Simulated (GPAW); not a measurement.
# A resonance of the Pd L₃ edge of Pd (Palladium, Fm-3m) against bond length

The cell was scaled uniformly, with the atoms at fixed fractional places, and the Pd L₃ spectrum of atom 1 (12 Pd at 2.75 Å (cuboctahedral, site symmetry m-3m) at V × 1) was computed each time (GPAW, PBE, excited-electron core hole (neutral cell), 8-atom cell with 5.5 Å between holes, 7×7×7 k points, dipole transitions, Gaussian full width 2.25 eV up to 4 eV, rising linearly to 3.5 eV at 25 eV). One of the maxima over 12 eV that can be followed through the series is drawn at random; its energy counts from each run's own zero, the lowest empty level, and is refined by a parabola through three grid points.

| volume | nearest distance R (Å) | maximum (eV) |
| --- | --- | --- |
| V × 0.94 | 2.697 | 13.40 |
| V × 0.97 | 2.725 | 13.11 |
| V × 1 | 2.753 | 12.87 |
| V × 1.03 | 2.780 | 12.66 |
| V × 1.06 | 2.807 | ? |

Question: A scattering resonance should follow E = a + b/R². Fit this to the given rows and predict the maximum at V × 1.06.

With x = 1/R²: 0.13748, 0.13467, 0.13194 and 0.12939 Å⁻², mean 0.13337; the mean of E is 13.010 eV. Σ(x − x̄)(E − Ē) = 0.003326 and Σ(x − x̄)² = 3.647e-05, so b = 91.2 eV Å² and a = 13.010 − 91.2 × 0.13337 = 0.85 eV. The line passes the given rows within 0.02 eV. At R = 2.807 Å, x = 0.12692 and E = 12.42 eV. The run gives 12.47 eV: the extrapolation misses by -0.05 eV, against a total move of 0.93 eV over the series. The offset a shouldn't be read as the rule's energy origin: the zero itself moves with volume. Over so small a range of R any smooth trend fits this form. Only the L₃ part is meant: spin–orbit coupling of the core level isn't computed and the L₂ copy isn't added. The script folds with a Gaussian, whereas the core hole's own line is a Lorentzian, so the onset is too steep and the first peak too high.

Measured cost of this study's runs, whether or not they are used above (GPAW, PBE, Pd, cutoff 430 eV), all on 4 MPI ranks of Arm Neoverse V1, shared host:

| run | atoms | k-mesh | spectrum's k-mesh | empty bands | core hole | wall time |
| --- | --- | --- | --- | --- | --- | --- |
| SCF | 1 | 11×11×11 | – | – | – | 7.7 s |
| core-level spectrum | 8 | 5×5×5 | 7×7×7 | 113 | XCH | 83 s |
| core-level spectrum | 8 | 5×5×5 | 7×7×7 | 109 | XCH | 80 s |
| core-level spectrum | 8 | 5×5×5 | 7×7×7 | 111 | XCH | 82 s |
| core-level spectrum | 8 | 5×5×5 | 7×7×7 | 115 | XCH | 85 s |
| core-level spectrum | 8 | 5×5×5 | 7×7×7 | 117 | XCH | 87 s |

[Hosts, paths, dates, database ids (printed as entryN), source tags and the programs' standing remarks are cut or masked in the printed files.]

[Lists of maxima count a maximum above −3 eV only where it reaches 4 % of the highest in the window and stands out from its surroundings by 2 % of it (1.5 % where it reaches 55 %); shoulders and weaker maxima are passed over, and of the rest the first, up to two pre-edge ones and the few strongest are named.]
